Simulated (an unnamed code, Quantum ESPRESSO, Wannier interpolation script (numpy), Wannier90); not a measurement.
# SnP: intrinsic spin Hall effect

Aim: the intrinsic spin Hall conductivity of SnP and its change with filling.

Calculated with the unnamed code; PBEsol, plane waves, spinors with spin–orbit coupling; Wannier interpolation.

## (1) Starting point

The structure is cubic, space group Fm-3m (No. 225). The conventional cell has a = 5.559 Å, b = 5.559 Å, c = 5.559 Å, α = 90.00°, β = 90.00°, γ = 90.00°. Nearest to Sn lie 6 P at 2.78 Å. Nearest to P lie 6 Sn at 2.78 Å. Farther neighbours are not listed.

The cell is taken from the Materials Project. The cell comes from a database of computed structures and need not be a phase that has been made.

## (2) Self-consistent run

A spin Hall current needs spin–orbit coupling here, so the states are spinors from the start. The run fixes the density and the energy scale for the windows of the Wannier step. A path through the zone is solved too, as a test for the model.

File input.yaml:

```yaml
crystal:
  lattice:
    - [0.0, 2.7793363473, 2.7793363473]
    - [2.7793363473, 0.0, 2.7793363473]
    - [2.7793363473, 2.7793363473, 0.0]
  atoms:
    - { symbol: Sn, position: [0.5, 0.5, 0.5] }
    - { symbol: P, position: [0.0, 0.0, 0.0] }
kpoints:
  mp_grid: { grid: [7, 7, 7] }
  band_path:
    path:
      - [0.0, 0.0, 0.0]
      - [0.5, 0.0, 0.5]
      - [0.625, 0.25, 0.625]
      - [0.375, 0.375, 0.75]
      - [0.0, 0.0, 0.0]
      - [0.5, 0.5, 0.5]
    npoints: 15
scf:
  occupations: { method: methfessel_paxton, width: 0.025 }
  n_extra_bands: 9
  max_iter: 120
hamiltonian:
  xc: pbesol
magnetization:
  noncollinear: true
  spin_orbit: true
output:
  write_bands: true
  eigenvalues: true
checkpoint:
  write: ck
basis:
  ecutwfc: "36.7 Ry"
```

The run is started by

```console
dft run input.yaml --threads 2 --pin off --max-ram 6144MiB --backend cpu --events-out ev --progress --plain --runs-dir out
```

Numbers of over 12 decimals in the logs are rounded to 6 here.

The program printed:

```text
scf.n_extra_bands = 9 over 19 filled bands (N_el = 19.0): the run solves 28 bands
Engine: dft, aarch64-unknown-linux-gnu
Pseudopotentials: kind: paw_fr
Pseudopotential: Sn, paw_fr, valence charge 14, recommended cutoff 420 eV (normal), Sn.paw#standard-fr
Pseudopotential: P, paw_fr, valence charge 5, recommended cutoff 420 eV (normal), P.paw#standard-fr
Functional definition: PBEsol
  exchange = pbesol_x
  correlation = pbesol_c
non-collinear run that drives no moment, with spin-orbit: no starting moment large enough to seed its density (crystal.atoms[].spin), no starting occupations that ask for one, no magnetisation constraint and no magnetic field, so the semilocal B_xc is pinned to zero
Crystal: 2 atoms, lattice volume = 42.939 Å³
Basis set: ecut = 499.328938 eV, 1067 PW (Γ)
Bands: 28, of which v1, the nominal top of the filled ones, is band 19 counted from 1 (18 counted from 0)
Symmetry: 48 space group operations + 48 with time reversal
Magnetic group: BNS 225.117 (UNI 1619), of the structure as read, at distance tolerance 3.5e-5 Å
k-points: 20 of 343
Projection manifold: j_resolved (fully-relativistic pseudo-atomic orbitals)
Non-local potential: Sn, projectors of the file, l = 0: 2, l = 1: 4, l = 2: 4, l = 3: 4
Non-local potential: P, projectors of the file, l = 0: 2, l = 1: 4, l = 2: 4
PAW form: soft (Blöchl's): semilocal exchange-correlation on the pseudo side does not see the compensation charge
PAW frozen core: Sn, regenerated for the run's functional, and the local potential with it (the file was generated under x = pbe(κ = 0.804, μ = 0.219515), c = pbe(β = 0.066725))
PAW frozen core: P, regenerated for the run's functional, and the local potential with it (the file was generated under x = pbe(κ = 0.804, μ = 0.219515), c = pbe(β = 0.066725))
PAW one-centre angular grid: Sn, 590 points (default); XC on 64 Gauss nodes
PAW one-centre angular grid: P, 110 points (default); XC on 64 Gauss nodes
Initial density: superposition of atomic densities (chi_scale 0.1, normalization cell, long waves kept (reshape's long-wave potential 0.00 eV rms))
Initial wavefunctions: pseudopotential atomic-orbital guess
Functional: x = pbesol(κ = 0.804, μ = 0.123457), c = pbesol(β = 0.046)
SCF iter   1: F=—  HF=-6692.084671 eV  |F-HF|=—  |Δ(HF+E_count)|=         —  Δρ=2.37e-2  dr2=3.51e-1  dr2_m=0.00e0 (ungated)  ethr=3.10e-3  |M|=0.00e0 ∫|m|=0.00e0 μB  |m|>n=0.0e0 m-floor=0.0e0 τ_xc=0.0e0  β_m=0.30  ⟨swp⟩=9.7  Hψ=1841  notcnv=0
preconditioner: auto → none  [insulator: Δε(μ)=0.048 eV  Ē_g=17.969 eV  σ=0.025 eV  W_gap=0.64  n_scr=14 (ndim 8)  ℏωp=24.7 eV  f_vac=0.000  D(μ)=4.35/eV (n_scr^D=58)  ε∞_Penn≈2.9]
SCF iter   2: F=—  HF=-6692.002198 eV  |F-HF|=—  |Δ(HF+E_count)|=   8.25e-2  S|Δr|=    0.00e0  Δρ=1.32e-2  dr2=5.73e-2  dr2_m=0.00e0 (ungated)  ethr=1.85e-3  |M|=0.00e0 ∫|m|=0.00e0 μB  |m|>n=0.0e0 m-floor=0.0e0 τ_xc=0.0e0  β_m=0.38  ⟨swp⟩=2.5  Hψ=437  notcnv=0  defer=60
SCF iter   3: F=—  HF=-6691.996972 eV  |F-HF|=—  |Δ(HF+E_count)|=   5.23e-3  S|Δr|=    0.00e0  Δρ=6.48e-3  dr2=1.10e-2  dr2_m=0.00e0 (ungated)  ethr=3.02e-4  |M|=0.00e0 ∫|m|=0.00e0 μB  |m|>n=0.0e0 m-floor=0.0e0 τ_xc=0.0e0  β_m=0.57  ⟨swp⟩=2.5  Hψ=345  notcnv=0  defer=60
SCF iter   4: F=—  HF=-6691.997013 eV  |F-HF|=—  |Δ(HF+E_count)|=   4.05e-5  S|Δr|=    0.00e0  Δρ=4.57e-4  dr2=5.29e-5  dr2_m=0.00e0 (ungated)  ethr=5.77e-5  |M|=0.00e0 ∫|m|=0.00e0 μB  |m|>n=0.0e0 m-floor=0.0e0 τ_xc=0.0e0  β_m=0.53  ⟨swp⟩=2.0  Hψ=318  notcnv=0  defer=60
SCF iter   5: F=—  HF=-6691.996998 eV  |F-HF|=—  |Δ(HF+E_count)|=   1.48e-5  S|Δr|=    0.00e0  Δρ=1.62e-4  dr2=1.13e-5  dr2_m=0.00e0 (ungated)  ethr=2.78e-7  |M|=0.00e0 ∫|m|=0.00e0 μB  |m|>n=0.0e0 m-floor=0.0e0 τ_xc=0.0e0  β_m=0.75  ⟨swp⟩=2.4  Hψ=452  notcnv=0  defer=60
SCF iter   6: F=—  HF=-6691.996994 eV  |F-HF|=—  |Δ(HF+E_count)|=   3.62e-6  S|Δr|=    0.00e0  Δρ=3.98e-5  dr2=1.28e-6  dr2_m=0.00e0 (ungated)  ethr=5.96e-8  |M|=0.00e0 ∫|m|=0.00e0 μB  |m|>n=0.0e0 m-floor=0.0e0 τ_xc=0.0e0  β_m=0.75  ⟨swp⟩=2.1  Hψ=327  notcnv=0  defer=60
SCF iter   7: F=-6691.996994 eV  HF=-6691.996994 eV  |F-HF|=2.76e-8  |Δ(HF+E_count)|=   3.85e-7  S|Δr|=    0.00e0  Δρ=7.72e-6  dr2=4.17e-8  dr2_m=0.00e0 (ungated)  ethr=5.26e-10  |M|=0.00e0 ∫|m|=0.00e0 μB  |m|>n=0.0e0 m-floor=0.0e0 τ_xc=0.0e0  ⟨swp⟩=8.7  Hψ=1210  notcnv=0
SCF 1 converged in 7 iterations: F = -6691.996994 eV  dr2 = 4.17e-8
  greatest PAW one-centre occupation: 0.992 electrons in one spin orbital (limit 2), on the Sn atom at site 0 (counted from 0), in its partial waves of l = 2
NSCF: frozen V_eff on 76 k-points
SCF converged after 7 iterations
Stability not checked: this state was not tested for a lower state beside it, because cold or Methfessel-Paxton smearing, or corrected tetrahedra, fill the levels in a way that the test cannot read (fill_not_monotonic; see scf.lower_state_search)
Magnetization: |M| = 0.0000 μB,  M = (+0.0000, +0.0000, +0.0000) μB
Absolute magnetization: 0.0000 μB (∫|m|)
  site 0: m = (+0.0000, +0.0000, +0.0000) μB, |m| = 0.0000 μB  (R = 1.15 Å)
  site 1: m = (+0.0000, +0.0000, +0.0000) μB, |m| = 0.0000 μB  (R = 1.15 Å)
Free energy (F): -6691.996994 eV
Harris-Foulkes:  -6691.996994 eV  (|F-HF|=2.76e-8)
Internal energy: -6691.996523 eV  (E = F + TS)
E sigma→0 (E₀):  -6691.996876 eV
Entropy (-TS):   -0.000471 eV (-0.235 meV/atom)
Fermi energy:    10.242785 eV
--- Per-component energies (eV) ---
  E_band       = -69.929629
  E_kinetic    = 256.580835
  E_local      = -951.372467  (includes V_loc(G=0)·N_el)
  E_nonlocal   = 3.885784
  E_hartree    = 570.922450
  E_xc         = -440.301078
  E_vxc        = -157.495285  (∫ρ·V_xc dr)
  E_paw        = -4622.031799  (= ΣΔE_a)
  E_vpaw       = -363.374259  (= ΣTr[D̂ρ^β])
  E_aug_tail   = 0.000000  (compensation charges beyond the density's cutoff)
  E_ewald      = -1510.014546
  E_core_change = 0.334298  (= ΣΔE_core)
  E_smearing   = -0.000471  (= −TS)
  E_closure    = 0.000000  (closes the sum)
  Σ components = -6691.996994   (vs F -6691.996994, Δ=0.00e0)
--- Band table (eV; the first three rows and the last of 20) ---
  k-point 0: bands = [... 15 lower, 8.7132, 8.9383, 8.9383, 8.9383, 8.9383, 15.6045, 15.6045, 15.8498, ... 5 higher]
  k-point 1: bands = [... 15 lower, 8.8174, 8.9567, 8.9567, 10.4357, 10.4357, 14.2267, 14.2267, 14.6638, ... 5 higher]
  k-point 2: bands = [... 15 lower, 8.9648, 9.0651, 9.0651, 11.1646, 11.1646, 12.5902, 12.5902, 12.9471, ... 5 higher]
  k-point 19: bands = [... 15 lower, 4.8846, 5.9833, 5.9833, 10.3241, 10.3241, 13.0095, 13.0095, 15.3851, ... 5 higher]
```

The job ended after 7.1 s (2 threads of Arm Neoverse V2, shared host; peak memory 0.42 GiB; 14 s of CPU time).

This step gave:

```yaml
fermi_energy: 10.24 eV
```

The run, held to time reversal, converged; its Fermi energy lies at 10.24 eV on this program's zero.

## (3) The Wannier set

Hall sums need up to millions of k-points, far too many to solve directly. Wannier functions carry the Hamiltonian from a coarse mesh to any point. States in the frozen window are kept exactly on the mesh, and the wide outer window gives the s and p orbitals states to project on.

Trial orbitals: Sn 5s, Sn 5p, P 3s and P 3p (16 spinor functions). The windows are counted from the Fermi energy of the run before: outer to 12.9 eV above it, frozen to 2.3 eV.

input.yaml, the sections that differ from step 2:

```yaml
kpoints:
  mp_grid: { grid: [7, 7, 7] }
checkpoint:
  read: ck
output:
  wannier:
    kmesh: [4, 4, 4]
    projections:
      - { species: Sn, l: s, shell: 5 }
      - { species: Sn, l: p, shell: 5 }
      - { species: P, l: s, shell: 3 }
      - { species: P, l: p, shell: 3 }
    seedname: w
    disentanglement: { window: [-3.17, 23.12], frozen_window: [-3.17, 12.54] }
# crystal, scf, hamiltonian, magnetization, basis: as in step 2
```

The program printed:

```text
[...]
Crystal: 2 atoms, lattice volume = 42.939 Å³
Basis set: ecut = 499.328938 eV, 1067 PW (Γ)
Bands: 28, of which v1, the nominal top of the filled ones, is band 19 counted from 1 (18 counted from 0)
Symmetry: 48 space group operations + 48 with time reversal
[...]
k-points: 20 of 343
Projection manifold: j_resolved (fully-relativistic pseudo-atomic orbitals)
[...]
Stability of the state it starts from, as read at its close in the noncollinear treatment: not read, because cold or Methfessel-Paxton smearing, or corrected tetrahedra, fill the levels in a way that the test cannot read (fill_not_monotonic)
[...]
iter 1 solved again at ethr=1.27e-6 eV; its pass at ethr=3.10e-3 eV (dr2=2.42e-4 eV) is discarded
SCF iter   1: F=—  HF=-6691.996994 eV  |F-HF|=—  |Δ(HF+E_count)|=         —  Δρ=8.09e-6  dr2=5.51e-8  dr2_m=0.00e0 (ungated)  ethr=1.27e-6  |M|=0.00e0 ∫|m|=0.00e0 μB  |m|>n=0.0e0 m-floor=0.0e0 τ_xc=0.0e0  β_m=0.30  ⟨swp⟩=3.2  Hψ=2575  notcnv=0
eigensolver tolerance schedule: the retry pair's looser diagonalisation over-reported the residual by 4393.00 of it (diagonalisation noise at an unbounded share of the residual, at the tolerance the schedule requests for it); recorded, not acted on — ethr = c·dr2/N_el stays at c = 1.0e-1
[...]
SCF iter   2: F=—  HF=-6691.996994 eV  |F-HF|=—  |Δ(HF+E_count)|=   6.28e-9  S|Δr|=    0.00e0  Δρ=4.25e-6  dr2=5.56e-9  dr2_m=0.00e0 (ungated)  ethr=2.90e-10  |M|=0.00e0 ∫|m|=0.00e0 μB  |m|>n=0.0e0 m-floor=0.0e0 τ_xc=0.0e0  β_m=0.33  ⟨swp⟩=6.7  Hψ=1138  notcnv=0
SCF iter   3: F=-6691.996994 eV  HF=-6691.996994 eV  |F-HF|=1.15e-10  |Δ(HF+E_count)|=  9.99e-10  S|Δr|=    0.00e0  Δρ=2.15e-6  dr2=1.37e-9  dr2_m=0.00e0 (ungated)  ethr=2.93e-11  |M|=0.00e0 ∫|m|=0.00e0 μB  |m|>n=0.0e0 m-floor=0.0e0 τ_xc=0.0e0  ⟨swp⟩=1.0  Hψ=832  notcnv=0
SCF 1 converged in 3 iterations: F = -6691.996994 eV  dr2 = 1.37e-9
[...]
NSCF: frozen V_eff on 11 k-points
the Wannier pass solved 11 of the 64 points of its mesh, and has the states at the others by symmetry: states obtained by the crystal's operations at points that were solved too leave a residual of 1.07e-13 eV (read by the count's bands and the next), within 6.67e-6 eV
[...]
SCF converged after 3 iterations
[...]
Magnetization: |M| = 0.0000 μB,  M = (+0.0000, +0.0000, +0.0000) μB
Absolute magnetization: 0.0000 μB (∫|m|)
  site 0: m = (+0.0000, +0.0000, +0.0000) μB, |m| = 0.0000 μB  (R = 1.15 Å)
  site 1: m = (+0.0000, +0.0000, +0.0000) μB, |m| = 0.0000 μB  (R = 1.15 Å)
Free energy (F): -6691.996994 eV
[...]
Internal energy: -6691.996523 eV  (E = F + TS)
E sigma→0 (E₀):  -6691.996876 eV
Entropy (-TS):   -0.000471 eV (-0.235 meV/atom)
Fermi energy:    10.242801 eV
[...]
--- Band table (eV; the first three rows and the last of 20) ---
  k-point 0: bands = [... 15 lower, 8.7133, 8.9384, 8.9384, 8.9384, 8.9384, 15.6045, 15.6045, 15.8499, ... 5 higher]
  k-point 1: bands = [... 15 lower, 8.8175, 8.9568, 8.9568, 10.4358, 10.4358, 14.2267, 14.2267, 14.6638, ... 5 higher]
  k-point 2: bands = [... 15 lower, 8.9649, 9.0652, 9.0652, 11.1646, 11.1646, 12.5902, 12.5902, 12.9471, ... 5 higher]
  k-point 19: bands = [... 15 lower, 4.8846, 5.9834, 5.9834, 10.3242, 10.3242, 13.0095, 13.0095, 15.3852, ... 5 higher]
```

The job ended after 6.7 s (2 threads; peak memory 0.42 GiB).

The run wrote the overlaps, projections and energies for the next step.

## (4) Interpolation on dense meshes

The spin Berry curvature peaks sharply where spin–orbit coupling splits states near the Fermi energy, so the sum is repeated on finer meshes, and a temperature smooths the occupation step.

A script picks the subspace from the projections, lowers the spread by a short descent, and takes spin and orbital operators from the orthonormalised projections. Pairs of states closer than 0.02 eV are damped in the spin and orbital sums (the key broadening serves the optics alone). Meshes are rounded to multiples of the Wannier mesh, and the results are averaged over the point group, which imposes its zeros and equalities. The tops of the windows are set anew from the energies on the Wannier mesh. 

File berry.in:

```
seed = w
model = projections
fermi_energy = 10.24279
temperature = 300
threads = 2
electrons = 9
meshes = 32 32 32  64 64 64  96 96 96
reduce_mesh = true
outer_window = -3.17 22.20
frozen_window = -3.17 12.79
subspace_iterations = 15
spread_steps = 150
start = atomic
broadening = 0.1
bands_file = bands.tsv
path = 0 0 0  0.5 0 0.5  0.625 0.25 0.625  0.375 0.375 0.75  0 0 0  0.5 0.5 0.5
check_window = 1.5
```

The run is started by

```console
python berry.py berry.in
```

The program printed:

```text
Wannier interpolation of Berry-phase quantities

 bands 40, functions 16, k-points 64 (4 4 4), neighbours 8
 states in the outer window: 20 to 28; frozen: 10 to 14
 subspace: Omega_I = 23.2580 A^2 after 15 iterations; least singular value of the projections 2.99e-12; spread descent 123 steps; share on the trial orbitals 0.9891
 total spread 34.7655 A^2
   n      centre (A)                     spread (A^2)
   1    2.7789    2.7788    2.7793     1.5363
   2    2.7797    2.7799    2.7793     1.5363
   3    2.7793    2.7793    2.7794     2.7652
   4    2.7794    2.7794    2.7793     2.7652
   5    2.7798    2.7792    2.7797     2.7660
   6    2.7789    2.7795    2.7789     2.7661
[...]
sums are averaged over 96 operations of the point group (48 with time reversal)
 Fermi level of the model for 9 electrons at 300 K: 10.0853 eV (-158 meV from the typed one)

 bands on the path within 1.5 eV of the Fermi level: miss against the run's own, r.m.s. 68.8 meV, largest 197 meV (418 levels)
 model ready after 4 s

 anomalous Hall conductivity at the Fermi level (S/cm)
   mesh            T = 0: yz          zx          xy    |  T: yz          zx          xy       seconds   points summed
   32   32   32          0.0         0.0         0.0  |         0.0         0.0         0.0       6.6     32768
   64   64   64          0.0         0.0         0.0  |         0.0         0.0         0.0       2.0      9280
   96   96   96          0.0         0.0         0.0  |         0.0         0.0         0.0       5.5     26432
 mesh 32 32 32: spin Hall z:xy x:yz y:zx      89.5      89.5      89.5; orbital    -946.2    -946.2    -946.2; Nernst   0.000   0.000   0.000
 mesh 64 64 64: spin Hall z:xy x:yz y:zx      89.2      89.2      89.2; orbital    -947.9    -947.9    -947.9; Nernst   0.000   0.000   0.000
 mesh 96 96 96: spin Hall z:xy x:yz y:zx      89.3      89.3      89.3; orbital    -947.9    -947.9    -947.9; Nernst   0.000   0.000   0.000
 largest part removed by the averaging on the shifted mesh 32 32 32 (noise of model and mesh): ahc 0, shc 0, ohc 3

 at the Fermi level, T = 300 K: states below 8.998, density of states 0.648 /eV a cell
[...]
plasma energies xx yy zz (eV):    8.790    8.790    8.790
[...]
spin Hall conductivity ((hbar/e) S/cm); rows current, columns field
   x         0.0        0.0        0.0
             0.0        0.0       89.3
             0.0      -89.3        0.0
   y         0.0        0.0      -89.3
             0.0        0.0        0.0
            89.3        0.0        0.0
   z         0.0       89.3        0.0
           -89.3        0.0        0.0
             0.0        0.0        0.0
 orbital (atom-centred) Hall conductivity ((hbar/e) S/cm); rows current, columns field
   x         0.0        0.0        0.0
             0.0        0.0     -947.9
             0.0      947.9        0.0
   y         0.0        0.0      947.9
             0.0        0.0        0.0
          -947.9        0.0        0.0
   z         0.0     -947.9        0.0
           947.9        0.0        0.0
             0.0        0.0        0.0
[...]
done after 18 s
```

It took 18 s on 2 threads; peak memory 0.12 GiB.

The model misses the run's bands near the Fermi energy by more than 50 meV r.m.s. or 400 meV, so its sums are not taken as properties.

This step gave:

```yaml
least_singular_value_of_the_projections: 2.99e-12
miss_along_the_path_near_the_fermi_energy_r_m_s: 0.06876 eV
miss_along_the_path_near_the_fermi_energy_largest: 0.1968 eV
```

(Part 1 of 2 ends here.)

[Logs and program files are shortened in this print: banners, set-up blocks, solver, clock and traceback lines can be left out without a mark of their own.]

[Logs are printed without paths, hosts, clocks, repeated set-up lines and the standing remarks that a program may print on its own settings, such as how far it seeks lower states.]

[Hosts, paths, dates, database ids (printed as entryN), source tags and the programs' standing remarks are cut or masked in the printed files.]

[Where a cell is said to come from a database of computed structures, the database is the Materials Project.]

[Lattice constants of own cells that a recipe calls measured were typed without a cited source.]

[This study's Quantum ESPRESSO runs used version 7.5.]
